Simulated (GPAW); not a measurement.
# MoSe2: optical spectrum from first principles

Aim: the dielectric function of MoSe2, and the optical constants that follow from it. The cell comes from an older database entry, whose edges can differ from later determinations, mostly by under a per cent.

Program: GPAW 26.7.0. Level of theory: DFT, PBE, plane-wave PAW (GPAW data sets), scalar-relativistic, RPA, optical limit. Results are calculated unless marked as measured.

Report form: the programs' logs are mostly left out.

The database entry behind the starting cell has ideal inner coordinates that were not refined, so it need not match the best structure at ambient conditions.

## (1) The starting structure

Symmetry: P6_3/mmc, No. 194, hexagonal system. The conventional cell has a = 3.288 Å, b = 3.288 Å, c = 12.900 Å, α = 90.00°, β = 90.00°, γ = 120.00°. Mo has 6 Se at 2.49 Å nearest. Nearest to Se lie 3 Mo at 2.49 Å. Farther neighbours and most contacts between anions are not listed.

## (2) Ground state

The self-consistent density comes first; it also tells whether there is a gap, which decides the occupations and the need for a Drude term.

This step: DFT, PBE, plane-wave PAW (GPAW data sets), scalar-relativistic, ground state (GPAW 26.7.0).

File gs.py:

```python
from ase import Atoms
from ase.dft.bandgap import bandgap
from gpaw import GPAW, PW, FermiDirac

atoms = Atoms(['Mo', 'Mo', 'Se', 'Se', 'Se', 'Se'],
              cell=[[3.287999999975, 0.000000000000, 0.000000000000],
                    [-1.643999999988, 2.847491527622, 0.000000000000],
                    [0.000000000000, 0.000000000000, 12.900000000000]],
              scaled_positions=[[0.666666666667, 0.333333333333, 0.750000000000],
                                [0.333333333333, 0.666666666667, 0.250000000000],
                                [0.666666666667, 0.333333333333, 0.375000000000],
                                [0.333333333333, 0.666666666667, 0.875000000000],
                                [0.666666666667, 0.333333333333, 0.125000000000],
                                [0.333333333333, 0.666666666667, 0.625000000000]],
              pbc=[True, True, True])
atoms.calc = GPAW(mode=PW(400), xc='PBE', kpts={'size': (9, 9, 2), 'gamma': True},
                  occupations=FermiDirac(0.05), maxiter=150, txt='gs.txt')
print('energy (eV)', atoms.get_potential_energy())
print('Fermi level (eV)', atoms.calc.get_fermi_level())
print('valence electrons', atoms.calc.get_number_of_electrons())
print('gap (eV)', bandgap(atoms.calc, output=None)[0])
print('direct gap (eV)', bandgap(atoms.calc, direct=True, output=None)[0])
atoms.calc.write('gs.gpw')
```

On the command line:

```sh
OMP_NUM_THREADS=1 python gs.py
```

Run time: 26 s. Hardware: 1 thread of Arm Neoverse V2, shared host; peak memory 0.19 GiB.

Read-outs, printed or worked out from the files:

```
energy                 : -40.28 eV
Fermi energy           : 8.822 eV
gap on the k-mesh      : 0.8702 eV
direct gap on the mesh : 1.362 eV
electrons              : 52
```

There is a gap, 0.87 eV on this mesh (points off the mesh can give less), so no carriers' term is needed.

## (3) Bands for the response

The response needs many more empty bands than the density does.

This step: DFT, PBE, plane-wave PAW (GPAW data sets), scalar-relativistic, bands at fixed density (GPAW 26.7.0).

File nscf.py:

```python
from ase.dft.bandgap import bandgap
from gpaw import GPAW, FermiDirac

calc = GPAW('gs.gpw').fixed_density(kpts={'size': (12, 12, 6), 'gamma': True}, nbands=72, convergence={'bands': 66},
                                    occupations=FermiDirac(0.001), txt='nscf.txt')
print('gap (eV)', bandgap(calc, output=None)[0])
print('direct gap (eV)', bandgap(calc, direct=True, output=None)[0])
print('top band over the Fermi level (eV)', min(calc.get_eigenvalues(kpt=k)[65] for k in range(len(calc.get_ibz_k_points()))) - calc.get_fermi_level())
calc.write('full.gpw', mode='all')
```

On the command line:

```sh
OMP_NUM_THREADS=1 python nscf.py
```

Elapsed: 8.4 min, on 1 thread; peak memory 0.48 GiB.

Numbers from this step:

* gap on the k-mesh: 0.8701 eV

## (4) Dielectric function, RPA

Transitions between filled and empty bands, summed over the zone, give the optical response, so mesh, band count and broadening shape it.

The induced potential is part of this response.

This step: DFT, PBE, plane-wave PAW (GPAW data sets), scalar-relativistic, RPA, optical limit (GPAW 26.7.0).

File df.py:

```python
from gpaw.response.df import DielectricFunction

df = DielectricFunction('full.gpw', frequencies={'type': 'nonlinear', 'domega0': 0.03, 'omega2': 8},
                        ecut=50,
                        eta=0.1,
                        nbands=66,
                        txt='df.txt')
for direction in ['x', 'z']:
    df.get_dielectric_function(xc='RPA', direction=direction, filename=f'df_{direction}.csv')
```

On the command line:

```sh
OMP_NUM_THREADS=1 python df.py
```

The job ended after 51 s (1 thread; peak memory 0.42 GiB).

This step gave:

- electronic dielectric constant ε∞, mean over x, y and z (by symmetry where fewer were run): 12.14
- main peak of Im epsilon, first axis: 2.791 eV

Some rows of df_x.csv (energy; Re and Im without local fields; Re and Im with them):

```text
0.000000, 15.728103, 0.000000, 14.898355, 0.000000
0.460735, 16.111377, 0.176044, 15.244970, 0.158801
0.943989, 17.647127, 0.536730, 16.619519, 0.475524
1.451455, 20.369636, 4.129386, 19.083423, 3.530603
1.984998, 20.804061, 8.186975, 19.972252, 7.186455
2.546682, 16.908789, 20.457455, 18.013207, 19.486827
3.138794, 4.074187, 17.055727, 5.055294, 18.276618
3.763875, 3.863721, 15.713736, 2.977032, 16.320113
4.424758, 0.305626, 14.016421, -0.426972, 13.344002
5.124608, -2.202323, 10.432608, -2.422102, 9.623993
5.866977, -2.649574, 7.809815, -2.011312, 7.084071
6.655862, -2.691638, 4.809255, -2.714238, 4.849195
7.495775, -1.775337, 3.073475, -1.917067, 3.083313
8.391833, 0.889419, 2.356448, 0.417304, 2.258501
9.349861, 1.431031, 4.352311, 0.885703, 3.733708
10.376517, -0.552804, 4.382527, -0.564801, 3.775424
11.479449, -1.358380, 3.376612, -1.085587, 2.871155
12.667487, -0.873555, 2.731432, -0.609030, 2.201271
13.950874, -0.855176, 2.175363, -0.492534, 1.643692
15.341572, -1.259173, 1.396256, -0.761275, 1.279670
16.853625, -0.841682, 0.940874, -0.249332, 0.796550
```

The Im ε has structure finer than the step of the table below, so its rows give means over 0.5 eV, whole bins alone (the curve runs from 0 to 17.9 eV). Peaks (eV: height): E ∥ x 2.78: 23.7; E ∥ z 2.47: 7.28, 7.32: 5.67, 9.15: 7.44, 14.22: 2.96.

Values under the direct gap are tails of Lorentzian lines. Im ε against photon energy; means over each step:

| photon energy (eV) | E ∥ x | E ∥ z |
| --- | --- | --- |
| 0.5 | 0.181 | 0.0371 |
| 1.0 | 0.638 | 0.0935 |
| 1.5 | 3.33 | 0.241 |
| 2.0 | 8.30 | 1.73 |
| 2.5 | 18.6 | 5.94 |
| 3.0 | 20.5 | 4.38 |
| 3.5 | 15.7 | 3.52 |
| 4.0 | 14.5 | 3.32 |
| 4.5 | 12.7 | 2.51 |
| 5.0 | 10.0 | 2.72 |
| 5.5 | 7.99 | 2.64 |
| 6.0 | 7.18 | 3.08 |
| 6.5 | 5.48 | 3.13 |
| 7.0 | 3.79 | 4.11 |
| 7.5 | 3.07 | 5.30 |
| 8.0 | 2.15 | 3.83 |
| 8.5 | 2.47 | 4.58 |
| 9.0 | 3.12 | 6.69 |
| 9.5 | 3.93 | 7.00 |
| 10.0 | 4.33 | 5.86 |
| 10.5 | 3.87 | 5.52 |
| 11.0 | 3.93 | 5.26 |
| 11.5 | 2.83 | 4.67 |
| 12.0 | 2.43 | 3.55 |
| 12.5 | 2.03 | 2.74 |
| 13.0 | 2.17 | 2.20 |
| 13.5 | 1.55 | 1.77 |
| 14.0 | 1.64 | 2.31 |
| 14.5 | 1.54 | 2.27 |
| 15.0 | 1.39 | 2.01 |
| 15.5 | 1.19 | 2.22 |
| 16.0 | 1.05 | 1.93 |
| 16.5 | 0.832 | 1.44 |
| 17.0 | 0.847 | 1.36 |
| 17.5 | 0.959 | 1.25 |

Re ε against photon energy:

```csv
photon energy (eV),E ∥ x,E ∥ z
0,14.9,6.61
1,16.9,7.00
2,20.3,9.86
3,6.27,4.59
4,0.761,3.86
5,-1.98,4.52
6,-1.81,4.45
7,-2.19,5.46
8,-0.378,3.23
9,1.01,4.20
10,0.334,0.563
11,-1.66,-0.273
12,-1.40,-1.45
13,-1.16,-1.01
14,-0.535,0.437
15,-0.673,-0.218
16,-0.606,-0.886
17,-0.184,-0.532
```

The refractive index n and extinction k by photon energy:

| photon energy (eV) | n, E ∥ x | k, E ∥ x | n, E ∥ z | k, E ∥ z |
| --- | --- | --- | --- | --- |
| 0 | 3.86 | 0 | 2.57 | 0 |
| 1 | 4.11 | 0.0668 | 2.65 | 0.0172 |
| 2 | 4.57 | 0.784 | 3.14 | 0.179 |
| 3 | 3.70 | 2.73 | 2.35 | 0.956 |
| 4 | 2.65 | 2.50 | 2.10 | 0.733 |
| 5 | 2.08 | 2.51 | 2.21 | 0.607 |
| 6 | 1.67 | 2.14 | 2.22 | 0.696 |
| 7 | 0.984 | 1.78 | 2.47 | 0.814 |
| 8 | 0.933 | 1.12 | 2.01 | 0.896 |
| 9 | 1.45 | 1.04 | 2.47 | 1.37 |
| 10 | 1.57 | 1.46 | 1.79 | 1.62 |
| 11 | 1.20 | 1.76 | 1.56 | 1.64 |
| 12 | 0.820 | 1.44 | 1.09 | 1.62 |
| 13 | 0.825 | 1.36 | 0.844 | 1.31 |
| 14 | 0.791 | 1.08 | 1.17 | 0.969 |
| 15 | 0.658 | 1.05 | 0.941 | 1.05 |
| 16 | 0.561 | 0.960 | 0.809 | 1.24 |
| 17 | 0.583 | 0.724 | 0.676 | 0.995 |

The loss function −Im 1/ε at q → 0 has structure finer than the step of the table below, so its rows give means over 1 eV, whole bins alone (the curve runs from 0 to 17.9 eV). Peaks (eV: height): E ∥ x 8.0: 0.465, 16.9: 1.14; E ∥ z 13.8: 0.592, 15.0: 0.512.

Values under the direct gap are tails of Lorentzian lines. Table of loss function −Im 1/ε at q → 0 by energy loss; means over each step:

```csv
energy loss (eV),E ∥ x,E ∥ z
1,0.00313,0.00198
2,0.0154,0.0219
3,0.0443,0.103
4,0.0678,0.120
5,0.0952,0.100
6,0.127,0.0965
7,0.191,0.0962
8,0.386,0.137
9,0.296,0.112
10,0.239,0.164
11,0.249,0.188
12,0.332,0.238
13,0.398,0.386
14,0.526,0.456
15,0.572,0.464
16,0.737,0.448
17,1.07,0.602
```

The reflectivity at normal incidence has structure finer than the step of the table below, so its rows give means over 0.5 eV, whole bins alone (the curve runs from 0 to 17.9 eV). Peaks (eV: height): E ∥ x 2.82: 51.8, 4.56: 49.5, 6.39: 50.4, 11.10: 42.5, 11.94: 39.4, 13.25: 39.3, 15.44: 35.1; E ∥ z 2.43: 31.6, 7.32: 25.9, 9.62: 33.7, 12.42: 39.8, 14.40: 31.2, 16.23: 36.0, 17.61: 35.3.

Reflectivity at normal incidence against photon energy; means over each step:

| photon energy (eV) | E ∥ x (%) | E ∥ z (%) |
| --- | --- | --- |
| 0.5 | 35.2 | 19.6 |
| 1.0 | 37.2 | 20.4 |
| 1.5 | 40.4 | 22.3 |
| 2.0 | 43.5 | 27.2 |
| 2.5 | 49.1 | 28.7 |
| 3.0 | 50.0 | 22.1 |
| 3.5 | 46.1 | 19.7 |
| 4.0 | 46.7 | 18.1 |
| 4.5 | 48.4 | 15.8 |
| 5.0 | 46.8 | 17.0 |
| 5.5 | 46.1 | 17.2 |
| 6.0 | 44.4 | 18.3 |
| 6.5 | 48.5 | 19.1 |
| 7.0 | 44.7 | 22.4 |
| 7.5 | 42.0 | 24.8 |
| 8.0 | 27.9 | 19.6 |
| 8.5 | 17.9 | 22.8 |
| 9.0 | 18.7 | 29.0 |
| 9.5 | 23.7 | 32.4 |
| 10.0 | 28.4 | 31.3 |
| 10.5 | 29.8 | 31.8 |
| 11.0 | 38.1 | 33.3 |
| 11.5 | 36.0 | 37.9 |
| 12.0 | 38.0 | 37.9 |
| 12.5 | 32.5 | 38.3 |
| 13.0 | 35.6 | 34.2 |
| 13.5 | 36.0 | 27.2 |
| 14.0 | 29.2 | 19.8 |
| 14.5 | 32.4 | 29.0 |
| 15.0 | 32.1 | 23.8 |
| 15.5 | 34.1 | 27.3 |
| 16.0 | 33.4 | 32.8 |
| 16.5 | 32.4 | 33.6 |
| 17.0 | 23.7 | 29.6 |
| 17.5 | 21.9 | 33.6 |

Optical constants at common wavelengths, from n + ik = √ε:

```
wavelength (nm)   n x    k x  R (%) x   1/α x   n z    k z  R (%) z   1/α z
           1064  4.24  0.111     38.3  764 nm  2.68  0.022     20.8  3.8 µm
            633  4.51  0.827     41.9   61 nm  3.09  0.147     26.2  342 nm
            532  5.06  1.433     47.8   30 nm  3.23  0.853     30.6   50 nm
            450  4.50  2.609     51.4   14 nm  2.48  0.973     24.1   37 nm
            405  3.59  2.703     49.4   12 nm  2.31  0.954     22.1   34 nm
            308  2.65  2.439     45.0   10 nm  2.11  0.720     17.1   34 nm
            193  1.25  2.230     50.1  6.9 nm  2.31  0.652     18.8   24 nm
```

Below the direct gap, k and the depth come from the tails of the Lorentzian lines, not from transitions.

Rows near the edge hang on the gap, which this functional as a rule makes too small, and phonon-assisted absorption is left out.

## (5) Results

| Quantity | Value |
| --- | --- |
| electronic dielectric constant ε∞, mean over x, y and z (by symmetry where fewer were run) (RPA) | 12.1 |
| main peak of Im epsilon, first axis | 2.79 eV |

**Reading.** At this level (PBE, RPA) MoSe2 has a mean ε∞ = 12.1 and n = 4.01 at 1550 nm (E ∥ x), and Im ε peaks at 2.8 eV (E ∥ x). On the mesh the gap is 0.87 eV and the least direct gap 1.36 eV, so on this mesh the band edges lie at different points. Local fields change the static value along x from 15.73 to 14.90 (-5 %). Distinct maxima of Im ε, read by a parabola through the highest points, lie at 1.88 eV (8.3), 2.79 eV (24), 3.79 eV (16) and 4.23 eV (15) for E ∥ x. The static values by axis are 14.90 (x), 6.61 (z). Excitons and phonon-assisted transitions are missing; PBE gaps are as a rule too small, which pulls the onset down and ε∞ up. The sum runs over mesh points, so small or evenly spaced maxima can still be ripples of the mesh. The curves end at 18 eV, about where the summed bands run out. In this version of GPAW the matrix elements of the optical limit are incomplete, which can lower ε − 1 by up to a tenth where first-row anions or d states rule, and shift it by more in d metals.

[Machine, clock and banner lines and Python warnings are left out of the logs.]

[Logs are printed without paths, hosts, clocks, repeated set-up lines and the standing remarks that a program may print on its own settings, such as how far it seeks lower states.]

[Hosts, paths, dates, database ids (printed as entryN), source tags and the programs' standing remarks are cut or masked in the printed files.]
